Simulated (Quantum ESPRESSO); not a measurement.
# ZnSe (Stilleite): the gap against the share of exact exchange, part 2 of 3

How does the gap of ZnSe (Stilleite) depend on the share of exact exchange in a hybrid functional?

Quantum ESPRESSO 7.5; DFT PBE, scalar-relativistic, plane waves, PseudoDojo norm-conserving pseudopotentials, table sr-pbe-0.4.1-standard (the session's first sound run).

So far, gap on the ground-state mesh (eV): step 2 (ground state) 1.29.

### 3. Hybrid run, α = 0.01

A share α of the semilocal exchange (in the screened form, of its short-range part) is replaced by exact exchange; cell, mesh and files are the same in all hybrid runs, which are listed by α.

This step: DFT HSE-type hybrid, scalar-relativistic, plane waves, PseudoDojo norm-conserving pseudopotentials, table sr-pbe-0.4.1-standard (Quantum ESPRESSO 7.5).

Contents of scf.in:

```
&control
   calculation = 'scf'
   prefix = 'x'
   outdir = './tmp'
   pseudo_dir = './pseudo'
   tprnfor = .false.
   tstress = .false.
/
&system
   ibrav = 0
   nat = 2
   ntyp = 2
   ecutwfc = 86.0
   input_dft = 'hse'
   occupations = 'fixed'
   nbnd = 20
   nqx1 = 3
   nqx2 = 3
   nqx3 = 3
   ecutfock = 129
   exx_fraction = 0.01
/
&electrons
   conv_thr = 1.0d-08
   mixing_beta = 0.7
   electron_maxstep = 100
/
ATOMIC_SPECIES
 Zn     65.3800  Zn.upf
 Se     78.9710  Se.upf
CELL_PARAMETERS angstrom
     0.000000000    2.833800000    2.833800000
     2.833800000    0.000000000    2.833800000
     2.833800000    2.833800000    0.000000000
ATOMIC_POSITIONS crystal
 Zn     0.000000000   0.000000000   0.000000000
 Se     0.750000000   0.750000000   0.750000000
K_POINTS automatic
 6 6 6 0 0 0
```

Launch:

```
$ OMP_NUM_THREADS=1 mpirun -n 4 pw.x -nk 4 -in scf.in > scf.out
```

The program printed:

```text
[banner, memory and clock lines left out]
Program PWSCF v.7.5

     IMPORTANT: XC functional enforced from input :
     Exchange-correlation= HSE
                           (   1   4  12   4   0   0   0)
     EXX-fraction              =        0.25
     Any further DFT definition will be discarded
     Please, verify this is what you really want

     EXX fraction changed:   0.01
     Message from routine setup :
     BEWARE: nonlinear core correction is not consistent with hybrid XC
     Message from routine setup:
     using ibrav=0 with symmetry is DISCOURAGED, use correct ibrav instead

     EXX: q-point mesh:     3    3    3
     EXX: setup a grid of 189 q-points centered on each k-point
     (set verbosity='high' to see the list)

     G-vector sticks info

     bravais-lattice index     =            0
     lattice parameter (alat)  =       7.5733  a.u.
     unit-cell volume          =     307.1384 (a.u.)^3
     number of atoms/cell      =            2
     number of atomic types    =            2
     number of electrons       =        36.00
     number of Kohn-Sham states=           20
     kinetic-energy cutoff     =      86.0000  Ry
     charge density cutoff     =     344.0000  Ry
     cutoff for Fock operator  =     129.0000  Ry
     scf convergence threshold =      1.0E-08
     mixing beta               =       0.7000
     number of iterations used =            8  plain     mixing
     Exchange-correlation= HSE
                           (   1   4  12   4   0   0   0)
     EXX-fraction              =        0.01

     celldm(1)=   7.573263  celldm(2)=   0.000000  celldm(3)=   0.000000
     celldm(4)=   0.000000  celldm(5)=   0.000000  celldm(6)=   0.000000

     crystal axes: (cart. coord. in units of alat)
               a(1) = (   0.000000   0.707107   0.707107 )
               a(2) = (   0.707107   0.000000   0.707107 )
               a(3) = (   0.707107   0.707107   0.000000 )

     reciprocal axes: (cart. coord. in units 2 pi/alat)
               b(1) = ( -0.707107  0.707107  0.707107 )
               b(2) = (  0.707107 -0.707107  0.707107 )
               b(3) = (  0.707107  0.707107 -0.707107 )

     PseudoPot. # 1 for Zn read from file:
     ./pseudo/Zn.upf
     Pseudo is Norm-conserving + core correction, Zval = 20.0
     Using radial grid of 1326 points,  6 beta functions with:
                l(1) =   0
                l(2) =   0
                l(3) =   1
                l(4) =   1
                l(5) =   2
                l(6) =   2

     PseudoPot. # 2 for Se read from file:
     ./pseudo/Se.upf
     Pseudo is Norm-conserving + core correction, Zval = 16.0
     Using radial grid of 1214 points,  6 beta functions with:
                l(1) =   0
                l(2) =   0
                l(3) =   1
                l(4) =   1
                l(5) =   2
                l(6) =   2

     atomic species   valence    mass     pseudopotential
     Zn               20.00    65.38000     Zn( 1.00)
     Se               16.00    78.97100     Se( 1.00)

     24 Sym. Ops. (no inversion) found

   Cartesian axes

     site n.     atom                  positions (alat units)
         1        Zn     tau(   1) = (   0.0000000   0.0000000   0.0000000  )
         2        Se     tau(   2) = (   1.0606602   1.0606602   1.0606602  )

     number of k points=    16
                       cart. coord. in units 2pi/alat
        k(    1) = (   0.0000000   0.0000000   0.0000000), wk =   0.0092593
        k(    2) = (   0.1178511   0.1178511  -0.1178511), wk =   0.0740741
        k(    3) = (   0.2357023   0.2357023  -0.2357023), wk =   0.0740741
        k(    4) = (  -0.3535534  -0.3535534   0.3535534), wk =   0.0370370
        k(    5) = (   0.2357023   0.0000000  -0.0000000), wk =   0.0555556
        k(    6) = (   0.3535534   0.1178511  -0.1178511), wk =   0.2222222
        k(    7) = (  -0.2357023  -0.4714045   0.4714045), wk =   0.2222222
        k(    8) = (  -0.1178511  -0.3535534   0.3535534), wk =   0.2222222
        k(    9) = (   0.0000000  -0.2357023   0.2357023), wk =   0.1111111
        k(   10) = (   0.4714045   0.0000000  -0.0000000), wk =   0.0555556
        k(   11) = (  -0.1178511  -0.5892557   0.5892557), wk =   0.2222222
        k(   12) = (  -0.0000000  -0.4714045   0.4714045), wk =   0.1111111
        k(   13) = (  -0.7071068   0.0000000   0.0000000), wk =   0.0277778
        k(   14) = (  -0.2357023  -0.4714045   0.7071068), wk =   0.2222222
        k(   15) = (  -0.1178511  -0.3535534   0.5892557), wk =   0.2222222
        k(   16) = (  -0.7071068   0.2357023   0.0000000), wk =   0.1111111

     Dense  grid:    33079 G-vectors     FFT dimensions: (  45,  45,  45)

     EXX: ACE will be initialized later

     Initial potential from superposition of free atoms

     starting charge      35.9998, renormalised to      36.0000
     Starting wfcs are   19 randomized atomic wfcs +    1 random wfcs

     per-process dynamical memory:    30.7 Mb

     Self-consistent Calculation

     iteration #  1     ecut=    86.00 Ry     beta= 0.70
     Davidson diagonalization with overlap
     ethr =  1.00E-02,  avg # of iterations =  4.6

     Threshold (ethr) on eigenvalues was too large:
     Diagonalizing with lowered threshold

     Davidson diagonalization with overlap
     ethr =  1.94E-04,  avg # of iterations =  2.9

     total energy              =    -660.63401249 Ry
     estimated scf accuracy    <       0.06840541 Ry

     iteration #  2     ecut=    86.00 Ry     beta= 0.70
     Davidson diagonalization with overlap
     ethr =  1.90E-04,  avg # of iterations =  2.0

     total energy              =    -660.65287169 Ry
     estimated scf accuracy    <       0.03000584 Ry

     iteration #  3     ecut=    86.00 Ry     beta= 0.70
     Davidson diagonalization with overlap
     ethr =  8.33E-05,  avg # of iterations =  2.0

     total energy              =    -660.65956950 Ry
     estimated scf accuracy    <       0.00041214 Ry

     iteration #  4     ecut=    86.00 Ry     beta= 0.70
     Davidson diagonalization with overlap
     ethr =  1.14E-06,  avg # of iterations =  2.7

     total energy              =    -660.65963459 Ry
     estimated scf accuracy    <       0.00003862 Ry

     iteration #  5     ecut=    86.00 Ry     beta= 0.70
     Davidson diagonalization with overlap
     ethr =  1.07E-07,  avg # of iterations =  2.0

     total energy              =    -660.65963902 Ry
     estimated scf accuracy    <       0.00000132 Ry

     iteration #  6     ecut=    86.00 Ry     beta= 0.70
     Davidson diagonalization with overlap
     ethr =  3.67E-09,  avg # of iterations =  2.7

[...]
-38.5232  -4.0993   1.9402   1.9542   2.1390   2.2104   2.2692   3.9012
     6.3192   7.4884  12.1502  14.4290

          k = 0.0000-0.2357 0.2357 (  4129 PWs)   bands (ev):

[...]
6.9409   8.0039  11.9702  14.1658

          k = 0.4714 0.0000-0.0000 (  4108 PWs)   bands (ev):

[...]
6.6501   6.6501  11.8154  12.3064

          k =-0.1179-0.5893 0.5893 (  4140 PWs)   bands (ev):

[...]
5.8236   6.4909  11.8656  13.0054

          k =-0.0000-0.4714 0.4714 (  4139 PWs)   bands (ev):

[...]
5.2461   6.8661  12.2355  14.7213

          k =-0.7071 0.0000 0.0000 (  4136 PWs)   bands (ev):

[...]
6.2045   6.2045  11.3773  11.8536

          k =-0.2357-0.4714 0.7071 (  4138 PWs)   bands (ev):

[...]
5.9401   6.8630  13.0849  13.3838

          k =-0.1179-0.3536 0.5893 (  4142 PWs)   bands (ev):

[...]
5.5561   6.5118  13.1721  13.9522

          k =-0.7071 0.2357 0.0000 (  4140 PWs)   bands (ev):

[...]
5.7655   5.8380  12.8598  13.1977

     highest occupied, lowest unoccupied level (ev):     8.3860    9.6740

!    total energy              =    -660.65963958 Ry
     estimated scf accuracy    <          3.5E-09 Ry

     convergence has been achieved in   7 iterations

     Using ACE for calculation of exact exchange

     EXX grid:     7631 G-vectors     FFT dimensions: (  27,  27,  27)
     ACE projected onto    20 (nbndproj) and applied to    20 (nbnd) bands

     EXX: now go back to refine exchange calculation

     per-process dynamical memory:  1218.4 Mb

     Self-consistent Calculation

     iteration #  1     ecut=    86.00 Ry     beta= 0.70
     Davidson diagonalization with overlap
     ethr =  4.45E-10,  avg # of iterations =  6.6

     total energy              =    -660.32729104 Ry
     estimated scf accuracy    <       0.00001632 Ry

     iteration #  2     ecut=    86.00 Ry     beta= 0.70
     Davidson diagonalization with overlap
     ethr =  4.53E-08,  avg # of iterations =  2.0

     total energy              =    -660.32729247 Ry
     estimated scf accuracy    <       0.00000020 Ry

     iteration #  3     ecut=    86.00 Ry     beta= 0.70
     Davidson diagonalization with overlap
     ethr =  5.54E-10,  avg # of iterations =  3.5

     total energy              =    -660.32729253 Ry
     estimated scf accuracy    <       0.00000002 Ry

     iteration #  4     ecut=    86.00 Ry     beta= 0.70
     Davidson diagonalization with overlap
     ethr =  4.35E-11,  avg # of iterations =  2.0

     End of self-consistent calculation

          k = 0.0000 0.0000 0.0000 (  4111 PWs)   bands (ev):

[...]
k = 0.1179 0.1179-0.1179 (  4125 PWs)   bands (ev):

[...]
k = 0.2357 0.2357-0.2357 (  4152 PWs)   bands (ev):

[...]
k =-0.3536-0.3536 0.3536 (  4140 PWs)   bands (ev):

[...]
k = 0.2357 0.0000-0.0000 (  4116 PWs)   bands (ev):

[...]
k = 0.3536 0.1179-0.1179 (  4128 PWs)   bands (ev):

[...]
k =-0.2357-0.4714 0.4714 (  4126 PWs)   bands (ev):

[...]
k =-0.1179-0.3536 0.3536 (  4145 PWs)   bands (ev):

[...]
k = 0.0000-0.2357 0.2357 (  4129 PWs)   bands (ev):

[...]
k = 0.4714 0.0000-0.0000 (  4108 PWs)   bands (ev):

[...]
k =-0.1179-0.5893 0.5893 (  4140 PWs)   bands (ev):

[...]
k =-0.0000-0.4714 0.4714 (  4139 PWs)   bands (ev):

[...]
k =-0.7071 0.0000 0.0000 (  4136 PWs)   bands (ev):

[...]
k =-0.2357-0.4714 0.7071 (  4138 PWs)   bands (ev):

[...]
k =-0.1179-0.3536 0.5893 (  4142 PWs)   bands (ev):

[...]
k =-0.7071 0.2357 0.0000 (  4140 PWs)   bands (ev):

[...]
highest occupied, lowest unoccupied level (ev):     8.3549    9.6898

!    total energy              =    -660.32729253 Ry
     estimated scf accuracy    <          3.6E-09 Ry

     convergence has been achieved in   4 iterations

     Using ACE for calculation of exact exchange
     ACE projected onto    20 (nbndproj) and applied to    20 (nbnd) bands

     total energy              =    -660.32729270 Ry
     Harris-Foulkes estimate   =    -660.32729270 Ry
     est. exchange err (dexx)  =       0.00000017 Ry
     - averaged Fock potential =       0.99474657 Ry
     + Fock energy (ACE)       =      -0.49739446 Ry

     EXX: now go back to refine exchange calculation

     per-process dynamical memory:  1207.6 Mb

     Self-consistent Calculation

     iteration #  1     ecut=    86.00 Ry     beta= 0.70
     Davidson diagonalization with overlap
     ethr =  4.35E-11,  avg # of iterations =  2.8

     End of self-consistent calculation

          k = 0.0000 0.0000 0.0000 (  4111 PWs)   bands (ev):

[...]
k = 0.1179 0.1179-0.1179 (  4125 PWs)   bands (ev):

[...]
k = 0.2357 0.2357-0.2357 (  4152 PWs)   bands (ev):

[...]
k =-0.3536-0.3536 0.3536 (  4140 PWs)   bands (ev):

[...]
k = 0.2357 0.0000-0.0000 (  4116 PWs)   bands (ev):

[...]
k = 0.3536 0.1179-0.1179 (  4128 PWs)   bands (ev):

[...]
k =-0.2357-0.4714 0.4714 (  4126 PWs)   bands (ev):

[...]
k =-0.1179-0.3536 0.3536 (  4145 PWs)   bands (ev):

[...]
k = 0.0000-0.2357 0.2357 (  4129 PWs)   bands (ev):

[...]
6.9120   7.9740  11.9870  14.1830

          k = 0.4714 0.0000-0.0000 (  4108 PWs)   bands (ev):

[...]
6.6163   6.6163  11.8302  12.3226

          k =-0.1179-0.5893 0.5893 (  4140 PWs)   bands (ev):

[...]
5.7897   6.4564  11.8791  13.0213

          k =-0.0000-0.4714 0.4714 (  4139 PWs)   bands (ev):

[...]
5.2091   6.8327  12.2522  14.7411

          k =-0.7071 0.0000 0.0000 (  4136 PWs)   bands (ev):

  -117.1227 -71.2280 -71.2280 -71.2280 -38.5474 -38.5467 -38.5467 -38.5421
   -38.5421  -3.8855   1.7923   2.0076   2.0076   2.1702   2.3045   3.5900
     6.1690   6.1690  11.3869  11.8696

          k =-0.2357-0.4714 0.7071 (  4138 PWs)   bands (ev):

  -117.1227 -71.2280 -71.2280 -71.2279 -38.5471 -38.5470 -38.5469 -38.5423
   -38.5419  -4.1057   1.8497   1.8941   1.9959   2.1388   2.1911   4.1572
     5.9067   6.8327  13.1043  13.3977

          k =-0.1179-0.3536 0.5893 (  4142 PWs)   bands (ev):

  -117.1226 -71.2280 -71.2280 -71.2279 -38.5472 -38.5471 -38.5468 -38.5422
   -38.5421  -3.9531   1.8685   1.9229   2.0876   2.1167   2.3683   3.6089
     5.5206   6.4804  13.1902  13.9667

          k =-0.7071 0.2357 0.0000 (  4140 PWs)   bands (ev):

  -117.1227 -71.2280 -71.2280 -71.2279 -38.5471 -38.5470 -38.5467 -38.5423
   -38.5419  -3.8819   1.8549   1.9711   2.0437   2.1369   2.3956   3.6437
     5.7290   5.8058  12.8707  13.2167

     highest occupied, lowest unoccupied level (ev):     8.3549    9.6899

!    total energy              =    -660.32729270 Ry
     estimated scf accuracy    <          7.2E-09 Ry

     convergence has been achieved in   1 iterations

     Using ACE for calculation of exact exchange
     ACE projected onto    20 (nbndproj) and applied to    20 (nbnd) bands
     BEWARE: negative dexx:  -0.105E-11

!!   total energy              =    -660.32729270 Ry
     Harris-Foulkes estimate   =    -660.32729271 Ry
     est. exchange err (dexx)  =          1.1E-12 Ry
     - averaged Fock potential =       0.99479099 Ry
     + Fock energy (ACE)       =      -0.49739654 Ry

     EXX self-consistency reached

     XML data file, charge density, pseudopotentials, collected wavefunctions
```

Run time: 93 s. Hardware: 4 MPI ranks of Intel Xeon Platinum 8375C at 2.90GHz (Ice Lake), shared host; peak memory 1.2 GiB.

Numbers from this step:

| Item | Value |
| --- | --- |
| free energy | -8984.2105 eV |
| energy per atom | -4492.1053 eV |
| gap on the mesh of this run | 1.335 eV |

At α = 0.01 the gap is 1.335 eV.

### 4. Hybrid run, α = 0.05

Against step 3, at the same geometry, the exact exchange changes.

scf.in: that of step 3 with these lines changed.

```diff
@@ -20,3 +20,3 @@
    ecutfock = 129
-   exx_fraction = 0.01
+   exx_fraction = 0.05
 /
```

The program printed:

```text
[banner, memory and clock lines left out]
Program PWSCF v.7.5

     IMPORTANT: XC functional enforced from input :
     Exchange-correlation= HSE
                           (   1   4  12   4   0   0   0)
     EXX-fraction              =        0.25
     Any further DFT definition will be discarded
     Please, verify this is what you really want

     EXX fraction changed:   0.05
     Message from routine setup :
     BEWARE: nonlinear core correction is not consistent with hybrid XC
[...]
convergence has been achieved in   1 iterations

     Using ACE for calculation of exact exchange
     ACE projected onto    20 (nbndproj) and applied to    20 (nbnd) bands
     BEWARE: negative dexx:  -0.190E-09

!!   total energy              =    -658.99867081 Ry
     Harris-Foulkes estimate   =    -658.99867081 Ry
     est. exchange err (dexx)  =          1.9E-10 Ry
     - averaged Fock potential =       4.97569618 Ry
     + Fock energy (ACE)       =      -2.48784992 Ry

     EXX self-consistency reached

     XML data file, charge density, pseudopotentials, collected wavefunctions
```

Wall time 1.9 min (4 MPI ranks); peak memory 1.2 GiB; 7.8 min of CPU time.

At α = 0.05 the gap is 1.525 eV, +190 meV from α = 0.01.

### 5. Hybrid run, α = 0.1

Against step 4, at the same geometry, the exact exchange changes.

scf.in: that of step 4 with these lines changed.

```diff
@@ -20,3 +20,3 @@
    ecutfock = 129
-   exx_fraction = 0.05
+   exx_fraction = 0.1
 /
```

The program printed:

```text
[banner, memory and clock lines left out]
Program PWSCF v.7.5

     IMPORTANT: XC functional enforced from input :
     Exchange-correlation= HSE
                           (   1   4  12   4   0   0   0)
     EXX-fraction              =        0.25
     Any further DFT definition will be discarded
     Please, verify this is what you really want

     EXX fraction changed:   0.10
     Message from routine setup :
     BEWARE: nonlinear core correction is not consistent with hybrid XC
[...]
convergence has been achieved in   2 iterations

     Using ACE for calculation of exact exchange
     ACE projected onto    20 (nbndproj) and applied to    20 (nbnd) bands
     BEWARE: negative dexx:  -0.338E-09

!!   total energy              =    -657.33961746 Ry
     Harris-Foulkes estimate   =    -657.33961746 Ry
     est. exchange err (dexx)  =          3.4E-10 Ry
     - averaged Fock potential =       9.95570427 Ry
     + Fock energy (ACE)       =      -4.97786490 Ry

     EXX self-consistency reached

     XML data file, charge density, pseudopotentials, collected wavefunctions
```

Wall time 2 min (4 MPI ranks); peak memory 1.2 GiB; 8 min of CPU time.

At α = 0.1 the gap is 1.768 eV, +243 meV from α = 0.05.

### 6. Hybrid run, α = 0.15

Against step 5, at the same geometry, the exact exchange changes.

scf.in: that of step 5 with these lines changed.

```diff
@@ -20,3 +20,3 @@
    ecutfock = 129
-   exx_fraction = 0.1
+   exx_fraction = 0.15
 /
```

The program printed:

```text
[banner, memory and clock lines left out]
Program PWSCF v.7.5

     IMPORTANT: XC functional enforced from input :
     Exchange-correlation= HSE
                           (   1   4  12   4   0   0   0)
     EXX-fraction              =        0.25
     Any further DFT definition will be discarded
     Please, verify this is what you really want

     EXX fraction changed:   0.15
     Message from routine setup :
     BEWARE: nonlinear core correction is not consistent with hybrid XC
[...]
convergence has been achieved in   1 iterations

     Using ACE for calculation of exact exchange
     ACE projected onto    20 (nbndproj) and applied to    20 (nbnd) bands
     BEWARE: negative dexx:  -0.197E-09

!!   total energy              =    -655.68248230 Ry
     Harris-Foulkes estimate   =    -655.68248230 Ry
     est. exchange err (dexx)  =          2.0E-10 Ry
     - averaged Fock potential =      14.94008573 Ry
     + Fock energy (ACE)       =      -7.47006259 Ry

     EXX self-consistency reached

     XML data file, charge density, pseudopotentials, collected wavefunctions
```

It took 2.4 min on 4 MPI ranks; peak memory 1.2 GiB; 9.6 min of CPU time.

At α = 0.15 the gap is 2.017 eV, +249 meV from α = 0.1.

### 7. Hybrid run, α = 0.2

The geometry of step 6 again, with the exact exchange changed.

scf.in: that of step 6 with these lines changed.

```diff
@@ -20,3 +20,3 @@
    ecutfock = 129
-   exx_fraction = 0.15
+   exx_fraction = 0.2
 /
```

The program printed:

```text
[banner, memory and clock lines left out]
Program PWSCF v.7.5

     IMPORTANT: XC functional enforced from input :
     Exchange-correlation= HSE
                           (   1   4  12   4   0   0   0)
     EXX-fraction              =        0.25
     Any further DFT definition will be discarded
     Please, verify this is what you really want

     EXX fraction changed:   0.20
     Message from routine setup :
     BEWARE: nonlinear core correction is not consistent with hybrid XC
[...]
estimated scf accuracy    <          2.0E-09 Ry

     convergence has been achieved in   2 iterations

     Using ACE for calculation of exact exchange
     ACE projected onto    20 (nbndproj) and applied to    20 (nbnd) bands

!!   total energy              =    -654.02726875 Ry
     Harris-Foulkes estimate   =    -654.02726875 Ry
     est. exchange err (dexx)  =          1.6E-10 Ry
     - averaged Fock potential =      19.92867156 Ry
     + Fock energy (ACE)       =      -9.96436176 Ry

     EXX self-consistency reached

     XML data file, charge density, pseudopotentials, collected wavefunctions
```

Run time: 2.5 min. Hardware: 4 MPI ranks; peak memory 1.2 GiB.

At α = 0.2 the gap is 2.271 eV, +254 meV from α = 0.15.

(Part 2 of 3 ends here.)

[Launcher and loader lines and one remark on files are left out of these logs.]

[Logs are printed without paths, hosts, clocks, repeated set-up lines and the standing remarks that a program may print on its own settings, such as how far it seeks lower states.]

[Hosts, paths, dates, database ids (printed as entryN), source tags and the programs' standing remarks are cut or masked in the printed files.]
